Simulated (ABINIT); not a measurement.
# Beyond one shot: YOF (P4/nmm), part 2 of 3

Aim: iterate the self-energy on YOF (P4/nmm) and follow the gap from cycle to cycle.

ABINIT 10.8.3; LDA and many-body steps on it, plane waves. Known limits of the many-body steps: not at the basis limit; no spin-orbit coupling; coarse k mesh.

So far. Step 5 (evGW0, cycle 1): Against G0W0 in ABINIT (4×4×2 mesh, 98 bands, screening to 130.6 eV, Godby-Needs plasmon pole), the gap moves by +0.328 eV. This first cycle still uses the starting levels; it takes the full correction, at all points of the mesh, and its linearised value is 6.640 eV. Step 6 (evGW0, cycle 2): Against the cycle before, the gap moves by −0.082 eV.

## (7) evGW0, cycle 3

Level of this step: evGW0 on LDA, plane waves, norm-conserving pseudopotentials (ABINIT).

run.abi reads:

```
acell 3*1.0 Angstrom
rprim 
  3.832268950000 0.000000000000 0.000000000000
  0.000000000000 3.832268950000 0.000000000000
  0.000000000000 0.000000000000 5.446658780000
ntypat 3
znucl 39 8 9
natom 6
typat 1 1 2 2 3 3
xred 
  0.500000000000 0.000000000000 0.711475520000
  0.000000000000 0.500000000000 0.288524480000
  0.000000000000 0.000000000000 0.500000000000
  0.500000000000 0.500000000000 0.500000000000
  0.500000000000 0.500000000000 0.000000000000
  0.000000000000 0.000000000000 0.000000000000
pp_dirpath "pseudos"
pseudos "Y.upf, O.upf, F.upf"
ecut 36
ngkpt 4 4 2
nshiftk 1
shiftk 0 0 0
kptopt 1
chksymbreak 0
istwfk *1
occopt 1
irdwfk 1
optdriver 4
nband 98
gwcalctyp 10
ecutsigx 36
symsigma 1
nkptgw 12
kptgw 
  0.0000000000 0.0000000000 0.0000000000
  0.2500000000 0.0000000000 0.0000000000
  0.5000000000 0.0000000000 0.0000000000
  0.2500000000 0.2500000000 0.0000000000
  0.5000000000 0.2500000000 0.0000000000
  0.5000000000 0.5000000000 0.0000000000
  0.0000000000 0.0000000000 0.5000000000
  0.2500000000 0.0000000000 0.5000000000
  0.5000000000 0.0000000000 0.5000000000
  0.2500000000 0.2500000000 0.5000000000
  0.5000000000 0.2500000000 0.5000000000
  0.5000000000 0.5000000000 0.5000000000
bdgw 
  13 30
  13 30
  13 30
  13 30
  13 30
  13 30
  13 30
  13 30
  13 30
  13 30
  13 30
  13 30
ecuteps 4.8
irdscr 1
ppmodel 1
irdqps 1
indata_prefix "in"
outdata_prefix "out"
tmpdata_prefix "tmp"
```

The run is started by

```
$ OMP_NUM_THREADS=1 mpirun -n 4 abinit run.abi > log
```

What it wrote:

```text
.Version 10.8.3 of ABINIT. v10.8.2 released Aug 2026.

 Symmetries : space group P4/n m m (#129); Bravais tP (primitive tetrag.)
[... echo of the input left out ...]
== DATASET  1 ==================================================================
-   mpi_nproc: 4, omp_nthreads: 1 (-1 if OMP is not activated)

--- !DatasetInfo
iteration_state: {dtset: 1, }
dimensions: {natom: 6, nkpt: 12, mband: 98, nsppol: 1, nspinor: 1, nspden: 1, mpw: 5612, }
cutoff_energies: {ecut:  36.0, pawecutdg:  -1.0, }
[...]
.  kptgw no:  3; Maximum DeltaE = (  -0.002   0.000) for band index: 17
[...]
.  kptgw no: 11; Maximum DeltaE = (  -0.001  -0.000) for band index: 17
.  kptgw no: 12; Maximum DeltaE = (  -0.002   0.001) for band index: 16

== END DATASET(S) ==============================================================
================================================================================

 -outvars: echo values of variables after computation  --------
           etotal      0.0000000000E+00
            nband          98
             nkpt          12
          spgroup         129
 [... the other variables as echoed above ...]

 Calculation completed.
```

Run time: 5 min. Hardware: 4 MPI ranks of Arm Neoverse V2, shared host; peak memory 2.3 GiB.

Numbers from this step:

```yaml
quasiparticle_gap_on_the_mesh: 6.883 eV
gap_of_the_density_functional_on_the_mesh: 4.823 eV
k_of_the_valence_top: 0.25, 0.25, 0.5
k_of_the_conduction_bottom: 0, 0, 0
least_direct_quasiparticle_gap_on_the_computed_points: 7.153 eV
```

Against the cycle before, the gap moves by −0.003 eV.

## (8) Screening, 4×4×2 mesh, 98 bands, screening to 130.6 eV

This step: RPA screening on LDA, plane waves, norm-conserving pseudopotentials.

run.abi reads:

```
acell 3*1.0 Angstrom
rprim 
  3.832268950000 0.000000000000 0.000000000000
  0.000000000000 3.832268950000 0.000000000000
  0.000000000000 0.000000000000 5.446658780000
ntypat 3
znucl 39 8 9
natom 6
typat 1 1 2 2 3 3
xred 
  0.500000000000 0.000000000000 0.711475520000
  0.000000000000 0.500000000000 0.288524480000
  0.000000000000 0.000000000000 0.500000000000
  0.500000000000 0.500000000000 0.500000000000
  0.500000000000 0.500000000000 0.000000000000
  0.000000000000 0.000000000000 0.000000000000
pp_dirpath "pseudos"
pseudos "Y.upf, O.upf, F.upf"
ecut 36
ngkpt 4 4 2
nshiftk 1
shiftk 0 0 0
kptopt 1
chksymbreak 0
istwfk *1
occopt 1
irdwfk 1
optdriver 3
nband 98
ecuteps 4.8
inclvkb 2
awtr 1
symchi 1
gwcalctyp 10
mbpt_sciss 2.704 eV
nqptdm 1
qptdm 
  0 0 0
indata_prefix "in"
outdata_prefix "out"
tmpdata_prefix "tmp"
```

What it wrote:

```text
.Version 10.8.3 of ABINIT. v10.8.2 released Aug 2026.

 Symmetries : space group P4/n m m (#129); Bravais tP (primitive tetrag.)
[... echo of the input left out ...]
== DATASET  1 ==================================================================
-   mpi_nproc: 4, omp_nthreads: 1 (-1 if OMP is not activated)

--- !DatasetInfo
iteration_state: {dtset: 1, }
dimensions: {natom: 6, nkpt: 12, mband: 98, nsppol: 1, nspinor: 1, nspden: 1, mpw: 5612, }
cutoff_energies: {ecut:  36.0, pawecutdg:  -1.0, }
electrons: {nelect:   4.80000000E+01, charge:   0.00000000E+00, occopt:   1.00000000E+00, tsmear:   1.00000000E-02, }

 SCREENING: Calculation of the susceptibility and dielectric matrices

 Based on a program developped by R.W. Godby, V. Olevano, G. Onida, and L. Reining.
 Incorporated in ABINIT by V. Olevano, G.-M. Rignanese, and M. Torrent.
.Using double precision arithmetic ; gwpc =  8

[... cell and pseudopotentials left out ...]
--------------------------------------------------------------------------------

 ==== K-mesh for the wavefunctions ====
 Number of points in the irreducible wedge :    12
[... list of points left out ...]
 Together with 16 symmetry operations and time-reversal symmetry
 yields    32 points in the full Brillouin Zone.

 ==== Q-mesh for the screening function ====
 Number of points in the irreducible wedge :    12
[... list of points left out ...]
 Together with 16 symmetry operations and time-reversal symmetry
 yields    32 points in the full Brillouin Zone.

 setmesh: FFT mesh size selected  =    30x   30x   40
          total number of points  =        36000

 vcoul_init : cutoff-mode = AUXILIARY_FUNCTION
 q-points for optical limit:   1
     1)      0.000010    0.000020    0.000030

 Dielectric matrix will be calculated only for some
 selected q points provided by the user through the input variables
 nqptdm and qptdm

- screening: taking advantage of time-reversal symmetry
- Maximum band index for partially occupied states nbvw = 24
- Remaining bands to be divided among processors   nbcw = 74
- Number of bands treated by each node ~18

 rdqps: reading QP wavefunctions of the previous step
        looking for file in_QPS
 file not found, 1st iteration initialized with KS eigenelements

 screening : performing a first self-consistency
 update of the energies in W by a scissor operator
 applying a scissor operator of [eV] :   2.704

 Number of electrons calculated from density =   48.0000; Expected =   48.0000
 average of density, n =  0.088921
 r_s =    1.3899
 omega_plasma =   28.7645 [eV]

 calculating chi0 at frequencies [eV] :
  1    0.000000E+00    0.000000E+00
  2    0.000000E+00    2.876450E+01

--------------------------------------------------------------------------------
  q-point number  1        q = ( 0.000000, 0.000000, 0.000000) [r.l.u.]
--------------------------------------------------------------------------------
[... chi0 elements left out ...]
 For q-point:  0.000010 0.000020 0.000030
  dielectric constant =   2.8370
  dielectric constant without local fields =   3.0893

  Average fulfillment of the sum rule on Im[epsilon] for q-point    1 :     57.61  [%]
[... wings left out ...]
== END DATASET(S) ==============================================================
================================================================================

 -outvars: echo values of variables after computation  --------
           etotal      0.0000000000E+00
            nband          98
             nkpt          12
          spgroup         129
 [... the other variables as echoed above ...]

 Calculation completed.
```

It took 25 s on 4 MPI ranks; peak memory 1.7 GiB.

Numbers from this step:

```yaml
eps_infinity_with_local_fields_on_this_mesh_along_the_program_s_q_direction: 2.837
the_same_without_local_fields: 3.089
plasma_frequency: 28.76 eV
plane_waves_in_the_screening_matrix: 263
```

This screening uses the functional's bands under a rigid shift, the mean opening of the cycle before.

## (9) Screening, 4×4×2 mesh, 98 bands, screening to 130.6 eV

This step: RPA screening on LDA from quasiparticle energies, plane waves, norm-conserving pseudopotentials.

Changes to run.abi since step 8:

```diff
@@ -33,7 +33,17 @@
 symchi 1
+irdqps 1
 gwcalctyp 10
-mbpt_sciss 2.704 eV
-nqptdm 1
+nqptdm 11
 qptdm 
-  0 0 0
+  0.2500000000 0.0000000000 0.0000000000
+  0.5000000000 0.0000000000 0.0000000000
+  0.2500000000 0.2500000000 0.0000000000
+  0.5000000000 0.2500000000 0.0000000000
+  0.5000000000 0.5000000000 0.0000000000
+  0.0000000000 0.0000000000 0.5000000000
+  0.2500000000 0.0000000000 0.5000000000
+  0.5000000000 0.0000000000 0.5000000000
+  0.2500000000 0.2500000000 0.5000000000
+  0.5000000000 0.2500000000 0.5000000000
+  0.5000000000 0.5000000000 0.5000000000
 indata_prefix "in"
```

mrgscr.stdin reads:

```
2
merged
q0_SCR
out_SCR
1
```

The run is started by

```
$ OMP_NUM_THREADS=1 mpirun -n 4 abinit run.abi > log; mrgscr < mrgscr.stdin
```

What it wrote:

```text
.Version 10.8.3 of ABINIT. v10.8.2 released Aug 2026.

 Symmetries : space group P4/n m m (#129); Bravais tP (primitive tetrag.)
[... echo of the input left out ...]
== DATASET  1 ==================================================================
-   mpi_nproc: 4, omp_nthreads: 1 (-1 if OMP is not activated)

--- !DatasetInfo
iteration_state: {dtset: 1, }
dimensions: {natom: 6, nkpt: 12, mband: 98, nsppol: 1, nspinor: 1, nspden: 1, mpw: 5612, }
cutoff_energies: {ecut:  36.0, pawecutdg:  -1.0, }
[...]
q-point number  1        q = ( 0.250000, 0.000000, 0.000000) [r.l.u.]
--------------------------------------------------------------------------------
[... chi0 elements left out ...]
  Average fulfillment of the sum rule on Im[epsilon] for q-point    2 :     69.31  [%]

--------------------------------------------------------------------------------
  q-point number  2        q = ( 0.500000, 0.000000, 0.000000) [r.l.u.]
--------------------------------------------------------------------------------
[... chi0 elements left out ...]
  Average fulfillment of the sum rule on Im[epsilon] for q-point    3 :     62.10  [%]

 [... 9 further q-points ...]
```

The job ended after 55 s (4 MPI ranks; peak memory 1.6 GiB).

This step gave:

| Item | Value |
| --- | --- |
| plasma frequency | 28.76 eV |
| plane waves in the screening matrix | 263 |

This screening reads the quasiparticle levels of the cycle before.

## (10) evGW, cycle 1

This step: evGW on LDA, plane waves, norm-conserving pseudopotentials.

Changes to run.abi since step 9:

```diff
@@ -27,12 +27,10 @@
 irdwfk 1
-optdriver 3
+optdriver 4
 nband 98
-ecuteps 4.8
-inclvkb 2
-awtr 1
-symchi 1
-irdqps 1
 gwcalctyp 10
-nqptdm 11
-qptdm 
+ecutsigx 36
+symsigma 1
+nkptgw 12
+kptgw 
+  0.0000000000 0.0000000000 0.0000000000
   0.2500000000 0.0000000000 0.0000000000
@@ -48,2 +46,19 @@
   0.5000000000 0.5000000000 0.5000000000
+bdgw 
+  13 30
+  13 30
+  13 30
+  13 30
+  13 30
+  13 30
+  13 30
+  13 30
+  13 30
+  13 30
+  13 30
+  13 30
+ecuteps 4.8
+irdscr 1
+ppmodel 1
+irdqps 1
 indata_prefix "in"
```

The run is started by

```
$ OMP_NUM_THREADS=1 mpirun -n 4 abinit run.abi > log
```

What it wrote:

```text
.Version 10.8.3 of ABINIT. v10.8.2 released Aug 2026.

 Symmetries : space group P4/n m m (#129); Bravais tP (primitive tetrag.)
[... echo of the input left out ...]
== DATASET  1 ==================================================================
-   mpi_nproc: 4, omp_nthreads: 1 (-1 if OMP is not activated)

--- !DatasetInfo
iteration_state: {dtset: 1, }
dimensions: {natom: 6, nkpt: 12, mband: 98, nsppol: 1, nspinor: 1, nspden: 1, mpw: 5612, }
cutoff_energies: {ecut:  36.0, pawecutdg:  -1.0, }
[...]
.  kptgw no:  3; Maximum DeltaE = (  -0.207  -0.000) for band index:  5
[...]
.  kptgw no: 11; Maximum DeltaE = (  -0.228  -0.000) for band index:  1
.  kptgw no: 12; Maximum DeltaE = (  -0.230  -0.000) for band index:  1

== END DATASET(S) ==============================================================
================================================================================

 -outvars: echo values of variables after computation  --------
           etotal      0.0000000000E+00
            nband          98
             nkpt          12
          spgroup         129
 [... the other variables as echoed above ...]

 Calculation completed.
```

It took 5 min on 4 MPI ranks; peak memory 2.3 GiB.

This step gave:

```yaml
quasiparticle_gap_on_the_mesh: 7.332 eV
gap_of_the_density_functional_on_the_mesh: 4.823 eV
k_of_the_valence_top: 0.25, 0.25, 0.5
k_of_the_conduction_bottom: 0, 0, 0
least_direct_quasiparticle_gap_on_the_computed_points: 7.599 eV
```

Against G0W0 in ABINIT (4×4×2 mesh, 98 bands, screening to 130.6 eV, Godby-Needs plasmon pole), the gap moves by +0.692 eV.

## (11) Screening, 4×4×2 mesh, 98 bands, screening to 130.6 eV

This step: RPA screening on LDA, plane waves, norm-conserving pseudopotentials.

run.abi reads:

```
acell 3*1.0 Angstrom
rprim 
  3.832268950000 0.000000000000 0.000000000000
  0.000000000000 3.832268950000 0.000000000000
  0.000000000000 0.000000000000 5.446658780000
ntypat 3
znucl 39 8 9
natom 6
typat 1 1 2 2 3 3
xred 
  0.500000000000 0.000000000000 0.711475520000
  0.000000000000 0.500000000000 0.288524480000
  0.000000000000 0.000000000000 0.500000000000
  0.500000000000 0.500000000000 0.500000000000
  0.500000000000 0.500000000000 0.000000000000
  0.000000000000 0.000000000000 0.000000000000
pp_dirpath "pseudos"
pseudos "Y.upf, O.upf, F.upf"
ecut 36
ngkpt 4 4 2
nshiftk 1
shiftk 0 0 0
kptopt 1
chksymbreak 0
istwfk *1
occopt 1
irdwfk 1
optdriver 3
nband 98
ecuteps 4.8
inclvkb 2
awtr 1
symchi 1
gwcalctyp 10
mbpt_sciss 3.174 eV
nqptdm 1
qptdm 
  0 0 0
indata_prefix "in"
outdata_prefix "out"
tmpdata_prefix "tmp"
```

What it wrote:

```text
.Version 10.8.3 of ABINIT. v10.8.2 released Aug 2026.

 Symmetries : space group P4/n m m (#129); Bravais tP (primitive tetrag.)
[... echo of the input left out ...]
== DATASET  1 ==================================================================
-   mpi_nproc: 4, omp_nthreads: 1 (-1 if OMP is not activated)

--- !DatasetInfo
iteration_state: {dtset: 1, }
dimensions: {natom: 6, nkpt: 12, mband: 98, nsppol: 1, nspinor: 1, nspden: 1, mpw: 5612, }
cutoff_energies: {ecut:  36.0, pawecutdg:  -1.0, }
[...]
[... chi0 elements left out ...]
 For q-point:  0.000010 0.000020 0.000030
  dielectric constant =   2.7799
  dielectric constant without local fields =   3.0207

  Average fulfillment of the sum rule on Im[epsilon] for q-point    1 :     58.48  [%]
[... wings left out ...]
== END DATASET(S) ==============================================================
================================================================================

 -outvars: echo values of variables after computation  --------
           etotal      0.0000000000E+00
            nband          98
             nkpt          12
          spgroup         129
 [... the other variables as echoed above ...]

 Calculation completed.
```

It took 25 s on 4 MPI ranks; peak memory 1.7 GiB; 1.7 min of CPU time.

This step gave:

```yaml
eps_infinity_with_local_fields_on_this_mesh_along_the_program_s_q_direction: 2.780
the_same_without_local_fields: 3.021
plasma_frequency: 28.76 eV
plane_waves_in_the_screening_matrix: 263
```

This screening uses the functional's bands under a rigid shift, the mean opening of the cycle before.

## (12) Screening, 4×4×2 mesh, 98 bands, screening to 130.6 eV

This step: RPA screening on LDA from quasiparticle energies, plane waves, norm-conserving pseudopotentials.

Changes to run.abi since step 11:

```diff
@@ -33,7 +33,17 @@
 symchi 1
+irdqps 1
 gwcalctyp 10
-mbpt_sciss 3.174 eV
-nqptdm 1
+nqptdm 11
 qptdm 
-  0 0 0
+  0.2500000000 0.0000000000 0.0000000000
+  0.5000000000 0.0000000000 0.0000000000
+  0.2500000000 0.2500000000 0.0000000000
+  0.5000000000 0.2500000000 0.0000000000
+  0.5000000000 0.5000000000 0.0000000000
+  0.0000000000 0.0000000000 0.5000000000
+  0.2500000000 0.0000000000 0.5000000000
+  0.5000000000 0.0000000000 0.5000000000
+  0.2500000000 0.2500000000 0.5000000000
+  0.5000000000 0.2500000000 0.5000000000
+  0.5000000000 0.5000000000 0.5000000000
 indata_prefix "in"
```

mrgscr.stdin is that of step 9.

The run is started by

```
$ OMP_NUM_THREADS=1 mpirun -n 4 abinit run.abi > log; mrgscr < mrgscr.stdin
```

What it wrote:

```text
.Version 10.8.3 of ABINIT. v10.8.2 released Aug 2026.

 Symmetries : space group P4/n m m (#129); Bravais tP (primitive tetrag.)
[... echo of the input left out ...]
== DATASET  1 ==================================================================
-   mpi_nproc: 4, omp_nthreads: 1 (-1 if OMP is not activated)

--- !DatasetInfo
iteration_state: {dtset: 1, }
dimensions: {natom: 6, nkpt: 12, mband: 98, nsppol: 1, nspinor: 1, nspden: 1, mpw: 5612, }
cutoff_energies: {ecut:  36.0, pawecutdg:  -1.0, }
[...]
q-point number  1        q = ( 0.250000, 0.000000, 0.000000) [r.l.u.]
--------------------------------------------------------------------------------
[... chi0 elements left out ...]
  Average fulfillment of the sum rule on Im[epsilon] for q-point    2 :     70.16  [%]

--------------------------------------------------------------------------------
  q-point number  2        q = ( 0.500000, 0.000000, 0.000000) [r.l.u.]
--------------------------------------------------------------------------------
[... chi0 elements left out ...]
  Average fulfillment of the sum rule on Im[epsilon] for q-point    3 :     62.68  [%]

 [... 9 further q-points ...]
```

It took 55 s on 4 MPI ranks; peak memory 1.6 GiB; 3.7 min of CPU time.

Numbers from this step:

| Property | Result |
| --- | --- |
| plasma frequency | 28.76 eV |
| plane waves in the screening matrix | 263 |

This screening reads the quasiparticle levels of the cycle before.

## (13) evGW, cycle 2

This step: evGW on LDA, plane waves, norm-conserving pseudopotentials.

Changes to run.abi since step 12:

```diff
@@ -27,12 +27,10 @@
 irdwfk 1
-optdriver 3
+optdriver 4
 nband 98
-ecuteps 4.8
-inclvkb 2
-awtr 1
-symchi 1
-irdqps 1
 gwcalctyp 10
-nqptdm 11
-qptdm 
+ecutsigx 36
+symsigma 1
+nkptgw 12
+kptgw 
+  0.0000000000 0.0000000000 0.0000000000
   0.2500000000 0.0000000000 0.0000000000
@@ -48,2 +46,19 @@
   0.5000000000 0.5000000000 0.5000000000
+bdgw 
+  13 30
+  13 30
+  13 30
+  13 30
+  13 30
+  13 30
+  13 30
+  13 30
+  13 30
+  13 30
+  13 30
+  13 30
+ecuteps 4.8
+irdscr 1
+ppmodel 1
+irdqps 1
 indata_prefix "in"
```

The run is started by

```
$ OMP_NUM_THREADS=1 mpirun -n 4 abinit run.abi > log
```

What it wrote:

```text
.Version 10.8.3 of ABINIT. v10.8.2 released Aug 2026.

 Symmetries : space group P4/n m m (#129); Bravais tP (primitive tetrag.)
[... echo of the input left out ...]
== DATASET  1 ==================================================================
-   mpi_nproc: 4, omp_nthreads: 1 (-1 if OMP is not activated)

--- !DatasetInfo
iteration_state: {dtset: 1, }
dimensions: {natom: 6, nkpt: 12, mband: 98, nsppol: 1, nspinor: 1, nspden: 1, mpw: 5612, }
cutoff_energies: {ecut:  36.0, pawecutdg:  -1.0, }
[...]
.  kptgw no:  3; Maximum DeltaE = (  -0.028  -0.000) for band index:  3
[...]
.  kptgw no: 11; Maximum DeltaE = (  -0.026   0.001) for band index:  4
.  kptgw no: 12; Maximum DeltaE = (  -0.035  -0.000) for band index: 17

== END DATASET(S) ==============================================================
================================================================================

 -outvars: echo values of variables after computation  --------
           etotal      0.0000000000E+00
            nband          98
             nkpt          12
          spgroup         129
 [... the other variables as echoed above ...]

 Calculation completed.
```

Wall time 5.2 min (4 MPI ranks); peak memory 2.3 GiB.

Numbers from this step:

| Quantity | Value |
| --- | --- |
| quasiparticle gap on the mesh | 7.380 eV |
| gap of the density functional on the mesh | 4.823 eV |
| k of the valence top | 0.25, 0.25, 0.5 |
| k of the conduction bottom | 0, 0, 0 |
| least direct quasiparticle gap on the computed points | 7.647 eV |

Against the cycle before, the gap moves by +0.048 eV.

[end of part 2 of 3]

[Paths, hosts, dates, memory and timing lines, banners, echoed tables and standing remarks are left out of the program output.]

[Logs are printed without paths, hosts, clocks, repeated set-up lines and the standing remarks that a program may print on its own settings, such as how far it seeks lower states.]

[Runs of the session that timed out or met a known fault of the program may be left out.]

[Hosts, paths, dates, database ids (printed as entryN), source tags and the programs' standing remarks are cut or masked in the printed files.]

[G0W0 gaps are taken among the corrected bands and points alone; a level outside them can change the order at an edge.]

[Where the unnamed code stands beside ABINIT at settings called matched, ABINIT's density can come from a denser mesh and the files from another edition; pairs whose starting gaps differed by over 0.03 eV were left out, so agreement reads better than it is.]
